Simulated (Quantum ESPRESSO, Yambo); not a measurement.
# BN (R3m): G0W0 with Yambo, start to end, part 3 of 3

How does a plane-wave GW calculation on BN (R3m) run from the first input to the gap?

Quantum ESPRESSO 7.5 and Yambo 5.3.0; LDA and many-body steps on it, plane waves. Known limits of the many-body steps: not at the basis limit; coarse k mesh.

So far. Step 3 (Bands along the symmetry lines): The gap is 4.076 eV, −0.018 eV from the run before at this level. Step 4 (Empty states on the mesh, 4×4×4 mesh, 45 bands): On this mesh the gap is 4.679 eV. The earlier step found 4.094 eV, so this mesh misses an edge.

**6. Screening and self-energy, 4×4×4 mesh, 45 bands, screening to 163.3 eV**

G0W0 replaces the xc potential by the self-energy, built once from these orbitals. Only a window of levels is corrected, while the sums run over the empty bands that the input names.

This step: G0W0 on LDA, plane waves, norm-conserving pseudopotentials.

gw1.in reads:

```
HF_and_locXC
gw0
dyson
ppa
em1d
rim_cut
RandQpts= 1000000
RandGvec= 1 RL
EXXRLvcs= 72 Ry
VXCRLvcs= 288 Ry
Chimod= "HARTREE"
% BndsRnXp
 1 | 45 |
%
NGsBlkXp= 12 Ry
% LongDrXp
 1 | 1 | 1 |
%
% GbndRnge
 1 | 45 |
%
DysSolver= "n"
ExtendOut
PPAPntXp= 27.21138 eV
% QPkrange
 6 | 6 | 3 | 6 |
 7 | 7 | 3 | 6 |
 1 | 1 | 3 | 6 |
%
```

Started as:

```sh
$ OMP_NUM_THREADS=1 mpirun -n 8 yambo -F gw1.in -J gw1 -C gw1 > gw1.log
```

Log:

```text
 Yambo, version 5.3.0

 [02] CORE Variables Setup
 =========================

  [... cell, symmetries and grids as in the set-up ...]

  [02.05] Energies & Occupations
  ==============================

  [X] === General ===
  [X] Electronic Temperature                        :  0.000000  0.000000 [eV K]
  [X] Bosonic    Temperature                        :  0.000000  0.000000 [eV K]
  [X] Finite Temperature mode                       : no
  [X] El. density                                   :  0.43741E+24 [cm-3]
  [X] Fermi Level                                   :  3.721724 [eV]

  [X] === Gaps and Widths ===
  [X] Conduction Band Min                           :  4.679365 [eV]
  [X] Valence Band Max                              :  0.000000 [eV]
  [X] Filled Bands                                  :   4
  [X] Empty Bands                                   :    5   45
  [X] Direct Gap                                    :  5.325785 [eV]
  [X] Direct Gap localized at k                     :   7
  [X] Indirect Gap                                  :  4.679365 [eV]
  [X] Indirect Gap between kpts                     :   6   7
  [X] Last valence band width                       :  2.413250 [eV]
  [X] 1st conduction band width                     :  5.676047 [eV]

 [03] Transferred momenta grid and indexing
 ==========================================

 IBZ Q-points                                      :  13
 BZ  Q-points                                      :   64

 K/Q-points units:
 rlu = crystal or reduced units; cc = cartesian coordinates; iku = interal k-units

 Q [ 1]         [rlu]:  0.000000  0.000000  0.000000
 Q [ 2]         [rlu]:  0.64057E-17  0.64057E-17  0.25000
 Q [ 3]         [rlu]: -0.12811E-16 -0.12811E-16 -0.50000
 Q [ 4]         [rlu]:  0.84702E-16  0.25000      0.25000
 Q [ 5]         [rlu]: -0.66385E-17  0.25000      0.50000
 Q [ 6]         [rlu]:  0.59239E-16  0.25000     -0.25000
 Q [ 7]         [rlu]: -0.16860E-15 -0.50000     -0.50000
 Q [ 8]         [rlu]:  0.250000  0.250000  0.250000
 Q [ 9]         [rlu]:  0.250000  0.250000  0.500000
 Q [10]         [rlu]:  0.250000  0.250000 -0.250000
 Q [11]         [rlu]:  0.250000  0.500000  0.500000
 Q [12]         [rlu]:  0.250000  0.500000  0.750000
 Q [13]         [rlu]: -0.500000 -0.500000 -0.500000

 [04] Coloumb potential Random Integration (RIM)
 ===============================================

  [04.01] RIM initialization
  ==========================

  * Diagonal components only detected *

  8 x (sBL volume)        :  0.251221 [a.u.]
  sBZ random points       :  1000000
  Points outside the sBZ  :   7988926
  RL volume               :  2.009765 [a.u.]
  Integrated volume       :  2.012551 [a.u.]

  [04.02] RIM integrals
  =====================

  Gamma point sphere radius             :  0.114455 [a.u.]
  Points outside the sphere             :   799673
  [Int_sBZ(q=0) 1/q^2]*(Vol_sBZ)^(-1/3) =:  7.599882
                                 should be <:  7.795600

  Summary of Coulomb integrals for non-metallic bands |Q|[au] RIM/Bare

  Q [1] 0.100000E-4 0.974894 * Q [8] 0.246441 0.885123
  Q [2] 0.392282 1.107236 * Q [4] 0.417288 1.083618
  Q [13] 0.492882 0.972382 * Q [9] 0.505081 1.028099
  Q [11] 0.561997 1.015175 * Q [6] 0.664387 1.039167
  Q [5] 0.708621 1.028925 * Q [10] 0.771554 1.028686
  Q [3] 0.784564 1.026305 * Q [12] 0.827251 1.013472
  Q [7] 0.834576 1.019746

 [05] Dipoles
 ============

  [05.01] Setup: observables and procedures
  =========================================

 [06] Dynamic Dielectric Matrix (PPA)
 ====================================

 [SLK-Inversion]  Pools        :  2
 [SLK-Inversion]  BLACS grid   :  2  2

 [WR./gw1//ndb.pp]---------------------------------------------------------------
  Brillouin Zone Q/K grids (IBZ/BZ)                :   13   64   13   64
  RL vectors                                       :  1837 [WF]
  Coulomb cutoff potential                         : none
  Electronic Temperature                           :  0.000000 [K]
  Bosonic    Temperature                           :  0.000000 [K]
  PPA    diel. fun.  energies                      : Slater exchange(X)+Perdew & Wang(C)
  wavefunctions                                    : Slater exchange(X)+Perdew & Wang(C)
  Global Gauge                                     : length
  X matrix size                                    :   97
  X band range                                     :    1   45
  X e/h energy range                               : -1.000000 -1.000000 [eV]
  X Time ordering                                  : R
  X Hxc Kernel                                     : HARTREE
  X Drude frequency                                :  0.000000  0.000000
  X poles                                          :  100.0000 [o/o]
  RL vectors in the sum                            :  1837
  [r,Vnl] included                                 : yes
  Field direction                                  :  0.577350E-5  0.577350E-5  0.577350E-5
  BZ energy Double Grid                            : no
  BZ energy DbGd points                            : 0
  BZ Q point size factor                           : -1.000000
  X Optical Averaged directions                    : none

 [07] Local Exchange-Correlation + Non-Local Fock
 ================================================

 [VXC] Plane waves :  10205
 [EXS] Plane waves :  1271

 QP @ state[ 1 ] K range:  1  1
 QP @ state[ 1 ] b range:   3   6
 QP @ state[ 2 ] K range:   6   7
 QP @ state[ 2 ] b range:   3   6

 [xc] Functional : Slater exchange(X)+Perdew & Wang(C)
 [xc] LIBXC used to calculate xc functional
  PP Number of Atomic Species                      :  2
  NLCC RL compoments                               :  10205
  PP Number of Atomic Species                      :  2
  NLCC RL compoments                               :  10205

 [xc] E_xc :  -3.644300 [Ha]
      E_xc :  -7.288600 [Ry]

  Local XC kind (lXC) : Slater exchange(X)+Perdew & Wang(C)
  Non-Local XC kind (nlXC) : Hartree-Fock

  Corrections @ K [1] :  [eV]
 <3|nlXC|3> = -22.75218 -0.25081E-16 <3|lXC|3> = -18.22217  0.000000
 <4|nlXC|4> = -22.75218  0.31138E-16 <4|lXC|4> = -18.22217  0.000000
 <5|nlXC|5> = -4.352734 -0.24602E-17 <5|lXC|5> = -9.001119  0.000000
 <6|nlXC|6> = -7.388182 -0.44829E-18 <6|lXC|6> = -14.38443  0.18882E-15

  Corrections @ K [6] :  [eV]
 <3|nlXC|3> = -22.30405  0.26349E-16 <3|lXC|3> = -16.39551  0.000000
 <4|nlXC|4> = -19.41711  0.22592E-16 <4|lXC|4> = -16.05728  0.000000
 <5|nlXC|5> = -6.097926  0.25743E-17 <5|lXC|5> = -11.89598 -0.37763E-15
 <6|nlXC|6> = -4.083762 -0.15710E-18 <6|lXC|6> = -9.658538 -0.75527E-15

  Corrections @ K [7] :  [eV]
 <3|nlXC|3> = -22.63504 -0.49290E-17 <3|lXC|3> = -17.24465  0.37763E-15
 <4|nlXC|4> = -18.84854 -0.12956E-16 <4|lXC|4> = -15.17171 -0.37763E-15
 <5|nlXC|5> = -5.887253 -0.50171E-17 <5|lXC|5> = -10.92481  0.47204E-16
 <6|nlXC|6> = -6.799697  0.36122E-18 <6|lXC|6> = -13.12625 -0.18882E-15

 [08] Dyson equation: Newton solver
 ==================================

  [08.01] G0W0 (W PPA)
  ====================

  [  GW  ] Bands range     :    1   45
  [GW/PPA] G damping       :  0.100000 [eV]

  QP @ state[ 1 ] K range:  1  1
  QP @ state[ 1 ] b range:   3   6
  QP @ state[ 2 ] K range:   6   7
  QP @ state[ 2 ] b range:   3   6

   Sc/G bands                                       :    1   45
   Sc/G damping                                     :  0.100000 ev
   Sc bands terminator                              : no
   Sx RL components                                 :  1271

   QP @ state[ 1 ] K range                          :  1  1
   QP @ state[ 1 ] b range                          :   3   6
   QP @ state[ 2 ] K range                          :   6   7
   QP @ state[ 2 ] b range                          :   3   6
   GF energies kind                                 : Slater exchange(X)+Perdew & Wang(C)
   GF WF`s kind                                     : Slater exchange(X)+Perdew & Wang(C)
   Xs energies kind                                 : Slater exchange(X)+Perdew & Wang(C)
   Xs WF`s kind                                     : Slater exchange(X)+Perdew & Wang(C)

 [11] Game Over & Game summary
```

Numbers from this step:

```
G0W0 gap on the points computed              : 6.414 eV
starting gap on the mesh                     : 4.679 eV
k of the valence top                         : 0, 0.25, -0.25
k of the conduction bottom                   : 0, -0.5, -0.5
least direct G0W0 gap on the computed points : 7.197 eV
Z at the valence top                         : 0.8056
Z at the conduction bottom                   : 0.8391
```

The gap on the mesh goes from 4.68 eV to 6.41 eV, a correction of +1.73 eV. The start differs from the 4.09 eV found before because the two sample other k points.

Limits: finite bands, cutoff and mesh; coarse k mesh. v1 is the top filled band, c1 the lowest empty one. Levels before and after the correction, in eV, zero at the valence-band top of each column:

```csv
,conduction bottom,valence top
Kohn-Sham,4.68,0.00
G0W0,6.41,0.00
```

```csv
,level,energy (eV)
Kohn-Sham,(0 0.25 -0.25) v2,-5.253
Kohn-Sham,(0 0.25 -0.25) v1,0.000
Kohn-Sham,(0 0.25 -0.25) c1,6.314
Kohn-Sham,(0 0.25 -0.25) c2,10.714
Kohn-Sham,(0 -0.5 -0.5) v2,-3.610
Kohn-Sham,(0 -0.5 -0.5) v1,-0.646
Kohn-Sham,(0 -0.5 -0.5) c1,4.679
Kohn-Sham,(0 -0.5 -0.5) c2,10.528
G0W0,(0 0.25 -0.25) v2,-5.957
G0W0,(0 0.25 -0.25) v1,0.000
G0W0,(0 0.25 -0.25) c1,8.211
G0W0,(0 0.25 -0.25) c2,12.482
G0W0,(0 -0.5 -0.5) v2,-4.092
G0W0,(0 -0.5 -0.5) v1,-0.783
G0W0,(0 -0.5 -0.5) c1,6.414
G0W0,(0 -0.5 -0.5) c2,12.586
```

**7. Where the time went**

Times are wall times on the hardware named with each run, good to a factor of about two.

```csv
step,time,memory (GiB)
ground state,3.9 s,0.44
bands along the symmetry lines,2 s,0.05
empty states on the mesh,2 s,0.05
```

**8. What came out**

```yaml
lda_gap: 4.08 eV, indirect
g0w0_gap_on_the_mesh: 6.41 eV
g0w0_gap_over_the_zone_rigid_shift: 5.81 eV
gw_settings: 4×4×4 mesh, 45 bands, screening to 163.3 eV, Godby-Needs plasmon pole
known_limits: not at the basis limit; coarse k mesh
```

What this shows: G0W0 moves the gap on the mesh from 4.68 eV to 6.41 eV (+1.73 eV), with Z of 0.81 and 0.84 at the edges. The mesh misses the band edges by 0.60 eV in all; a rigid shift gives 5.81 eV for the zone. Only 3 of the mesh's irreducible points were corrected, so a valley elsewhere could overtake. The dearest step here is «screening and self-energy». Bands and cutoff are finite, so the gap is not at the basis limit. The miss can reach some tenths of an eV and take either sign; the mesh is an error of its own. In the G0W0 run levels were corrected at 3 k points alone, so a gap called «on the mesh» is the least over those, and an edge elsewhere would be missed. A denser mesh or path gives a starting gap of 4.08 eV: the GW mesh misses a band edge, so its gaps are not the fundamental one. The 4×4×4 mesh is coarse for this cell, which bears on the long-range parts of exchange and screening.

[Paths, hosts, dates, memory and timing lines, banners, echoed tables and standing remarks are left out of the program output.]

[Logs are printed without paths, hosts, clocks, repeated set-up lines and the standing remarks that a program may print on its own settings, such as how far it seeks lower states.]

[Runs of the session that timed out or met a known fault of the program may be left out.]

[Hosts, paths, dates, database ids (printed as entryN), source tags and the programs' standing remarks are cut or masked in the printed files.]
